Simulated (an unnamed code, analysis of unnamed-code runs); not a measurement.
# VPO5 (Cc), nudged elastic band: V_O hop (2.7 Å) (q = 0), part 2 of 2

How high is the barrier when O changes place in VPO5 (Cc)? The case: V_O hop (2.7 Å), charge 0, in a cell of 28 host atoms with 1 O taken out.

unnamed code; plane-wave PAW DFT, PBEsol; nudged elastic band between two relaxed defect structures.

So far, barrier forward (eV): step 4 (nudged elastic band, charge 0, PBEsol) 2.77; step 6 (barrier from single points, r2SCAN) 3.06.

**7. Single point at the top of the path, PBEsol**

A single point at the top of the band gives the levels near the gap and the populations there.

This step: plane-wave PAW DFT, PBEsol; single point of a defect supercell on a structure of the PBEsol path.

File q0.top.probe/input.yaml:

```yaml
crystal:
  lattice:
    - [7.23135339, 0.0, 0.0231586]
    - [0.0, 7.01126236, 0.0]
    - [-3.25407702, 0.0, 6.49855959]
  atoms:
    - { symbol: V, position: [0.20993326, 0.7280171, 0.4463995] }
    - { symbol: V, position: [0.70989743, 0.2289268, 0.45484655] }
[... 2 atom lines left out ...]
    - { symbol: P, position: [0.00198888, 0.873289, 0.74734299] }
    - { symbol: P, position: [0.47555504, 0.40323841, 0.73365744] }
[... 3 atom lines left out ...]
    - { symbol: O, position: [0.65128357, 0.51186408, 0.91494443] }
[... 1 atom line left out ...]
    - { symbol: O, position: [0.34441425, 0.49169982, 0.07996747] }
[... 1 atom line left out ...]
    - { symbol: O, position: [0.17767577, 0.97987786, 0.43519468] }
[... 1 atom line left out ...]
    - { symbol: O, position: [0.42414631, 0.70306156, 0.3835704] }
[... 3 atom lines left out ...]
    - { symbol: O, position: [0.21264786, 0.64660691, 0.67121506] }
[... 1 atom line left out ...]
    - { symbol: O, position: [0.37416114, 0.25829568, 0.81849479] }
[... 1 atom line left out ...]
    - { symbol: O, position: [0.00457503, 0.65153406, 0.25663086] }
[... 1 atom line left out ...]
    - { symbol: O, position: [-0.00440422, 0.34218337, 0.7872554] }
    - { symbol: O, position: [0.54628952, 0.86192824, 0.77797314] }
basis:
  ecutwfc: 420
  xc_grid: 2
hamiltonian:
  xc: pbesol
kpoints:
  mp_grid: { grid: [1, 1, 1] }
scf:
  occupations: { method: fixed }
  max_iter: 60
output:
  forces: true
  eigenvalues: true
  eigenstates: { localisation: true }
  populations: true
  write_density: true
  write_potential: true
  volumetric_format: npy
  elf: true
checkpoint:
  write: "../q0.top.probe.run"
  compress: false
  write_wavefunctions: false
  write_every: 100000
```

Command:

```bash
$ dft run input.yaml --threads 4 --pin off --max-ram 7536MiB --backend cpu --events-out ev --progress --plain --runs-dir out
```

Elapsed: 3.3 s, on 4 threads of Arm Neoverse V1, shared host; peak memory 0.46 GiB; 11 s of CPU time.

This step gave:

```
free energy : -25166.4809 eV
```

States next to the filling edge at the first k-point, on the run's own zero (eigenstates.tsv). The participation number counts the atoms that a state is spread over, of 27; bands count from 0.

| spin | band | energy (eV) | occupation | participation | largest share on | share |
| --- | --- | --- | --- | --- | --- | --- |
| both | 87 | 3.410 | 2.00 | 10.1 | O12 | 0.20 |
| both | 88 | 3.495 | 2.00 | 9.1 | O23 | 0.23 |
| both | 89 | 3.632 | 2.00 | 10.2 | O19 | 0.18 |
| both | 90 | 3.757 | 2.00 | 13.3 | O15 | 0.13 |
| both | 91 | 3.807 | 2.00 | 5.8 | O20 | 0.36 |
| both | 92 | 5.268 | 2.00 | 11.0 | P5 | 0.20 |
| both | 93 | 5.962 | 0.00 | 3.9 | V3 | 0.36 |
| both | 94 | 6.325 | 0.00 | 5.2 | V4 | 0.36 |
| both | 95 | 6.542 | 0.00 | 2.7 | V2 | 0.59 |
| both | 96 | 6.772 | 0.00 | 12.2 | V3 | 0.17 |
| both | 97 | 7.199 | 0.00 | 4.8 | V4 | 0.32 |

Under PBEsol at the zone centre alone, the highest filled state is spread over 11 of 27 atoms, and the lowest empty one, 0.69 eV above it, is spread over 4 of 27 atoms.

Valence electrons by atom (Löwdin), nearest atoms first, with the excess over far atoms of the same element, which can also hold differences between inequivalent host sites (the log counts sites from 0):

| atom | distance from the centre (Å) | electrons | excess |
| --- | --- | --- | --- |
| O20 | 0.44 | 6.524 | -0.123 |
| V1 | 1.44 | 11.669 | 0.056 |
| P6 | 2.23 | 3.248 | 0.437 |
| O24 | 2.42 | 6.451 | -0.196 |
| O27 | 2.68 | 6.282 | -0.365 |
| O16 | 2.76 | 6.698 | 0.050 |
| P5 | 2.80 | 3.292 | 0.482 |
| O14 | 2.81 | 6.656 | 0.009 |

Valence density in the bc plane at fractional x = 0.225, through the centre, with atoms of V and O within 0.45 Å of it. It is the smooth field of the valence electrons, not physical close to the nuclei.

Ten steps, logarithmic in the rise over the least value, from '_' (0 e/Å³) to '@' (14 e/Å³), each cell a mean:
```
##**==++%%@@@@**--::::..__________..==**
##**====##%%##==::....____________::==**
++==--::==++==::..________________..--==
::::....::::::..______..::::....__....::
______..::::::..____..--++++==::..______
______....::....____::++####**--..______
________......____..::++##%%**--..______
..__________________::==****++--........
--::..______________..::==++++==::::::--
**==::________________..--**%%%%++--++**
##++::..______________..==%%@@@@##==**##
**==::..______________..==##@@%%**==++##
==--..........__________::==****--::--==
......::----::..________..::::::........
____..--++++==::__________......________
____..--++++==::________________________
____..--====--::......__________________
____..::----::....::::..________________
::::..::++**++--::----::..__________..::
++==--==##@@%%++------::..________..::==
```
Columns run along b (7.0 Å), rows up along c (7.3 Å). Atoms in or near the plane, at fractional coordinates: V at (0.73, 0.45), V at (0.26, 0.96), O at (0.01, 0.91), O at (0.98, 0.44), O at (0.65, 0.67).

ELF in the bc plane at fractional x = 0.225, through the centre, with atoms of V and O within 0.45 Å of it. It is the smooth field of the valence electrons, not physical close to the nuclei.

Ten even steps from '0' (0.01) to '9' (0.85), each cell a mean:
```
99548885157630001599
89626873023200001489
98512321000001001268
65212321000366411135
11025642003899841111
00036642005998972000
00013431015975983000
42000110014788851013
97200000112454431168
99510000011125774389
99610000000038886488
98410000000027885399
85213431000002552279
31158985100001100135
01389996100001110001
01489995100000000000
00378862012100000000
10123321267520000012
74113531489841000157
98338883389851000489
```
Columns run along b (7.0 Å), rows up along c (7.3 Å). Atoms in or near the plane, at fractional coordinates: V at (0.73, 0.45), V at (0.26, 0.96), O at (0.01, 0.91), O at (0.98, 0.44), O at (0.65, 0.67).

Electrostatic potential energy in the bc plane at fractional x = 0.225, through the centre, with atoms of V and O within 0.45 Å of it. With pseudopotentials it is smooth inside the atoms' cores, unlike the true potential.

Values in eV, 11 rows by 16 columns, each cell a mean:
```
-28 -13 -12 -27 -23 -26  -9   6  10  11  12  11  10  10   6 -20
 -4   4   3  -8 -13  -7   4   9  11  11  11  11  10   9   8   0
 11  11  10   8   7   8  10  11  10   0 -11  -3   9  10  10  10
 11  12  12  11  11  10  10  10   7 -21 -29 -25   5   9  10  11
  9  11  11  11  11  10  10  10   9   0 -15 -17  -8   1   7   7
-22   3   9  10  10  10  10  10   7  -2 -23 -24 -25 -19  -8 -25
-13   4   8   9  10  11  11  10   8   0 -19 -25 -24 -14  -3 -16
  8   8   8   5   5  10  11  11  10   8   3  -2  -1   5   8   9
 10  10   7  -9 -13   6  11  11  11  11  10  10  10  10  11  11
 11  10   7   0  -4   2   7   9  10  11  11  11  11  11  11  11
 -1   4  -6 -23 -25 -23  -5   4   6  10  11  11  11  11  11   5
```
Columns run along b (7.0 Å; values clipped at the 3rd and 97th percentile), rows up along c (7.3 Å). Atoms in or near the plane, at fractional coordinates: V at (0.73, 0.45), V at (0.26, 0.96), O at (0.01, 0.91), O at (0.98, 0.44), O at (0.65, 0.67).

The distance between the highest filled and the lowest empty level goes from 1.24 eV at the start to 0.69 eV at the top.

**8. Band with another choice: no images**

This step: plane-wave PAW DFT, PBEsol; nudged elastic band between two relaxed defect structures.

File q0.try0/input.yaml:

```yaml
crystal:
  lattice:
    - [7.23135339, 0.0, 0.0231586]
    - [0.0, 7.01126236, 0.0]
    - [-3.25407702, 0.0, 6.49855959]
  atoms:
    - { symbol: V, position: [0.23818659, 0.73671949, 0.48166603] }
    - { symbol: V, position: [0.70714501, 0.22356625, 0.46029137] }
    - { symbol: V, position: [0.20249847, 0.27364534, 0.95346452] }
    - { symbol: V, position: [0.70764021, 0.76733766, 0.95776843] }
    - { symbol: P, position: [0.00923584, 0.87610376, 0.7610349] }
    - { symbol: P, position: [0.46861351, 0.41738479, 0.71535555] }
    - { symbol: P, position: [0.00554873, 0.11945608, 0.25377855] }
    - { symbol: P, position: [0.51491168, 0.61455819, 0.25475416] }
    - { symbol: O, position: [0.1714453, 0.01372518, 0.92178741] }
    - { symbol: O, position: [0.65782689, 0.51478663, 0.91112159] }
    - { symbol: O, position: [0.83394958, 0.99532241, 0.59758764] }
    - { symbol: O, position: [0.33758353, 0.50080491, 0.08958428] }
    - { symbol: O, position: [0.83815409, -0.00172837, 0.08546185] }
    - { symbol: O, position: [0.16755258, 0.98117789, 0.41489549] }
    - { symbol: O, position: [0.68595215, 0.48420831, 0.40623814] }
    - { symbol: O, position: [0.43523347, 0.73369754, 0.38504519] }
    - { symbol: O, position: [0.91866071, 0.24183413, 0.37159257] }
    - { symbol: O, position: [0.12212272, 0.24935951, 0.17326326] }
    - { symbol: O, position: [0.61303263, 0.75614478, 0.16274423] }
    - { symbol: O, position: [0.12226224, 0.74656118, 0.67481529] }
    - { symbol: O, position: [0.57282038, 0.27212906, 0.62502679] }
    - { symbol: O, position: [0.36628794, 0.28213056, 0.81682443] }
    - { symbol: O, position: [0.91760793, 0.74639119, 0.87133677] }
    - { symbol: O, position: [0.06564534, 0.61271786, 0.31130124] }
    - { symbol: O, position: [0.5231042, 0.14496202, 0.25906413] }
    - { symbol: O, position: [-0.00821552, 0.34415953, 0.77558053] }
    - { symbol: O, position: [0.51038293, 0.83617956, 0.75762191] }
basis:
  ecutwfc: 420
  xc_grid: 2
hamiltonian:
  xc: pbesol
kpoints:
  mp_grid: { grid: [1, 1, 1] }
scf:
  occupations: { method: fixed }
  max_iter: 60
output:
  forces: true
neb:
  images: 0
  f_tol: 0.05
  climbing: true
  initial_path: idpp
  max_iterations: 30
  order_check: false
  final_atoms:
    - { symbol: V, position: [0.22514546, 0.73775559, 0.45672535] }
    - { symbol: V, position: [0.70832923, 0.22706501, 0.4606361] }
[... 2 atom lines left out ...]
    - { symbol: P, position: [0.00504748, 0.86617444, 0.73363629] }
    - { symbol: P, position: [0.49425846, 0.38671897, 0.75792042] }
[... 3 atom lines left out ...]
    - { symbol: O, position: [0.66573681, 0.50912729, 0.92764858] }
[... 1 atom line left out ...]
    - { symbol: O, position: [0.34385941, 0.49547426, 0.07932744] }
[... 1 atom line left out ...]
    - { symbol: O, position: [0.17303526, 0.99047334, 0.43287873] }
[... 1 atom line left out ...]
    - { symbol: O, position: [0.4125582, 0.73344129, 0.36023997] }
[... 3 atom lines left out ...]
    - { symbol: O, position: [0.31759846, 0.52228495, 0.61988203] }
[... 1 atom line left out ...]
    - { symbol: O, position: [0.40825837, 0.24047837, 0.85682071] }
[... 1 atom line left out ...]
    - { symbol: O, position: [0.02096878, 0.65792372, 0.27663237] }
[... 1 atom line left out ...]
    - { symbol: O, position: [0.01461575, 0.33721988, 0.77480556] }
    - { symbol: O, position: [0.52038171, 0.84699313, 0.76808342] }
```

Run time: 0.01 s. Hardware: 4 threads; peak memory 0.11 GiB.

The input was rejected at the start.

The program's message: “Error: invalid value for `neb.images`: must be ≥ 1; got 0”

The fault put into the input: no images.

What was changed: no images.

Cause: a band needs at least one movable image between its ends. Fix: ask for three or more.

**9. Band with another choice: the same structure at both ends**

This step: plane-wave PAW DFT, PBEsol; nudged elastic band between two relaxed defect structures.

File q0.try1/input.yaml:

```yaml
crystal:
  lattice:
    - [7.23135339, 0.0, 0.0231586]
    - [0.0, 7.01126236, 0.0]
    - [-3.25407702, 0.0, 6.49855959]
  atoms:
    - { symbol: V, position: [0.23818659, 0.73671949, 0.48166603] }
    - { symbol: V, position: [0.70714501, 0.22356625, 0.46029137] }
    - { symbol: V, position: [0.20249847, 0.27364534, 0.95346452] }
    - { symbol: V, position: [0.70764021, 0.76733766, 0.95776843] }
    - { symbol: P, position: [0.00923584, 0.87610376, 0.7610349] }
    - { symbol: P, position: [0.46861351, 0.41738479, 0.71535555] }
    - { symbol: P, position: [0.00554873, 0.11945608, 0.25377855] }
    - { symbol: P, position: [0.51491168, 0.61455819, 0.25475416] }
    - { symbol: O, position: [0.1714453, 0.01372518, 0.92178741] }
    - { symbol: O, position: [0.65782689, 0.51478663, 0.91112159] }
    - { symbol: O, position: [0.83394958, 0.99532241, 0.59758764] }
    - { symbol: O, position: [0.33758353, 0.50080491, 0.08958428] }
    - { symbol: O, position: [0.83815409, -0.00172837, 0.08546185] }
    - { symbol: O, position: [0.16755258, 0.98117789, 0.41489549] }
    - { symbol: O, position: [0.68595215, 0.48420831, 0.40623814] }
    - { symbol: O, position: [0.43523347, 0.73369754, 0.38504519] }
    - { symbol: O, position: [0.91866071, 0.24183413, 0.37159257] }
    - { symbol: O, position: [0.12212272, 0.24935951, 0.17326326] }
    - { symbol: O, position: [0.61303263, 0.75614478, 0.16274423] }
    - { symbol: O, position: [0.12226224, 0.74656118, 0.67481529] }
    - { symbol: O, position: [0.57282038, 0.27212906, 0.62502679] }
    - { symbol: O, position: [0.36628794, 0.28213056, 0.81682443] }
    - { symbol: O, position: [0.91760793, 0.74639119, 0.87133677] }
    - { symbol: O, position: [0.06564534, 0.61271786, 0.31130124] }
    - { symbol: O, position: [0.5231042, 0.14496202, 0.25906413] }
    - { symbol: O, position: [-0.00821552, 0.34415953, 0.77558053] }
    - { symbol: O, position: [0.51038293, 0.83617956, 0.75762191] }
basis:
  ecutwfc: 420
  xc_grid: 2
hamiltonian:
  xc: pbesol
kpoints:
  mp_grid: { grid: [1, 1, 1] }
scf:
  occupations: { method: fixed }
  max_iter: 60
output:
  forces: true
neb:
  images: 7
  f_tol: 0.05
  climbing: true
  initial_path: idpp
  max_iterations: 30
  order_check: false
  final_atoms:
    - { symbol: V, position: [0.23818659, 0.73671949, 0.48166603] }
    - { symbol: V, position: [0.70714501, 0.22356625, 0.46029137] }
[... 2 atom lines left out ...]
    - { symbol: P, position: [0.00923584, 0.87610376, 0.7610349] }
    - { symbol: P, position: [0.46861351, 0.41738479, 0.71535555] }
[... 3 atom lines left out ...]
    - { symbol: O, position: [0.65782689, 0.51478663, 0.91112159] }
[... 1 atom line left out ...]
    - { symbol: O, position: [0.33758353, 0.50080491, 0.08958428] }
[... 1 atom line left out ...]
    - { symbol: O, position: [0.16755258, 0.98117789, 0.41489549] }
[... 1 atom line left out ...]
    - { symbol: O, position: [0.43523347, 0.73369754, 0.38504519] }
[... 3 atom lines left out ...]
    - { symbol: O, position: [0.12226224, 0.74656118, 0.67481529] }
[... 1 atom line left out ...]
    - { symbol: O, position: [0.36628794, 0.28213056, 0.81682443] }
[... 1 atom line left out ...]
    - { symbol: O, position: [0.06564534, 0.61271786, 0.31130124] }
[... 1 atom line left out ...]
    - { symbol: O, position: [-0.00821552, 0.34415953, 0.77558053] }
    - { symbol: O, position: [0.51038293, 0.83617956, 0.75762191] }
```

Wall time 0.01 s (4 threads); peak memory 0.11 GiB.

The input was rejected at the start.

The program's message: “Error: invalid value for `neb.final_atoms`: is identical to crystal.atoms — the two endpoints must differ for a path to exist”

The fault put into the input: the same structure at both ends.

What was changed: the same structure at both ends.

Cause: start and end coincide, so there is no path. Fix: give the relaxed end point.

**10. Outcome**

| Quantity | Value |
| --- | --- |
| barrier forward | 2.77 eV |
| barrier backward | 2.70 eV |
| end less start | 0.07 eV |
| hop length | 2.26 Å |
| band iterations, as the log counts them | 15 |
| barrier from single points, r2SCAN | 3.06 eV |

In words: The top of the band lies 2.77 eV above the start and 2.70 eV above the end. With an assumed prefactor of 1e13 per second it gives one hop a second along this one path at about 1070 K; whether such hops link up through the crystal wasn't checked. Across functionals on this path (PBEsol 2.771 and r2SCAN 3.064 eV) the forward values spread by 0.293 eV. The order of the top as a saddle was not checked for all atoms, so a bent path could be lower. What this leaves open: sampling at the zone centre alone can move energies of charged and open-shell states by tenths of an eV or more in cells of this size; periodic copies of the defect are only 7.0 Å apart.

[Logs are printed without paths, hosts, clocks, repeated set-up lines and the standing remarks that a program may print on its own settings, such as how far it seeks lower states.]

[Hosts, paths, dates, database ids (printed as entryN), source tags and the programs' standing remarks are cut or masked in the printed files.]
